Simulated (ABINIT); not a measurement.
Sr2H3I (P-3m1), treated twice.

Symmetry: P-3m1, No. 164, trigonal system. Conventional cell: a = 4.243 Å, b = 4.243 Å, c = 7.683 Å, α = 90.00°, β = 90.00°, γ = 120.00°. Nearest to Sr lie 7 H at 2.47 to 2.81 Å and 3 I at 3.48 Å. Nearest to H lie 6 H at 2.68 Å and 6 Sr at 2.81 Å. Nearest to H lie 4 Sr at 2.47 Å. Nearest to I lie 6 Sr at 3.48 Å. Farther neighbours and most contacts between anions are not listed.

```xyz
6
Lattice="4.2427 0.0000 0.0000 -2.1214 3.6743 0.0000 0.0000 0.0000 7.6827" Properties=species:S:1:pos:R:3 pbc="T T T"
Sr    2.1214    1.2248    5.2139
Sr    0.0000    2.4495    2.4688
H     0.0000    0.0000    3.8414
H     2.1214    1.2248    2.7447
H     0.0000    2.4495    4.9381
I     0.0000    0.0000    0.0000
```

The cell and positions are those that the Materials Project relaxed with its own functionals (PBE, PBE+U or r2SCAN), kept fixed. Spin-orbit coupling is left out unless a run names it.

The first (ABINIT, G0W0 on LDA, norm-conserving files, 3×3×2 mesh, 160 bands, screening to 130.6 eV, Godby-Needs plasmon pole) moved the gap on the mesh from 1.87 eV to 3.62 eV.

Q: What gap does the second give (ABINIT, evGW on LDA, norm-conserving files, 3×3×2 mesh, 160 bands, screening to 130.6 eV, Godby-Needs plasmon pole, carried to self-consistency)?

4.26 eV, that is +0.63 eV from the first. Updating W too weakens the screening and widens the gap further.

A denser mesh or path gives a starting gap of 1.75 eV: the GW mesh misses a band edge, so its gaps are not the fundamental one.

The 3×3×2 mesh is coarse for this cell, which bears on the long-range parts of exchange and screening.

Wall times in the study that this comes from, which may hold more runs than are used here (ABINIT, LDA, Sr2H3I, 6 atoms, cutoff 31 Ha), all on 4 MPI ranks of Arm Neoverse V1, shared host:

| run | k-mesh | bands | screening cutoff | frequencies | runs | wall time |
| --- | --- | --- | --- | --- | --- | --- |
| SCF | 6×6×4 | – | – | – | 1 | 44 s |
| states at fixed density | 3×3×2 | 176 | – | – | 1 | 98 s |
| screening | 3×3×2 | 160 | 4.8 Ha | plasmon pole | 1 | 45 s |
| G0W0 self-energy | 3×3×2 | 160 | 4.8 Ha | plasmon pole | 1 | 34 s |
| screening, one cycle | 3×3×2 | 160 | 4.8 Ha | plasmon pole | 6 | 19 to 29 s each |
| evGW self-energy, one cycle | 3×3×2 | 160 | 4.8 Ha | plasmon pole | 3 | 3.9 min each |

Each time is that of one step. Some steps read the files of earlier runs, which need not all be listed here.

[Paths, hosts, dates, memory and timing lines, banners, echoed tables and standing remarks are left out of the program output.]

[Logs are printed without paths, hosts, clocks, repeated set-up lines and the standing remarks that a program may print on its own settings, such as how far it seeks lower states.]

[Runs of the session that timed out or met a known fault of the program may be left out.]

[Hosts, paths, dates, database ids (printed as entryN), source tags and the programs' standing remarks are cut or masked in the printed files.]

[G0W0 gaps are taken among the corrected bands and points alone; a level outside them can change the order at an edge.]

[Where the unnamed code stands beside ABINIT at settings called matched, ABINIT's density can come from a denser mesh and the files from another edition; pairs whose starting gaps differed by over 0.03 eV were left out, so agreement reads better than it is.]
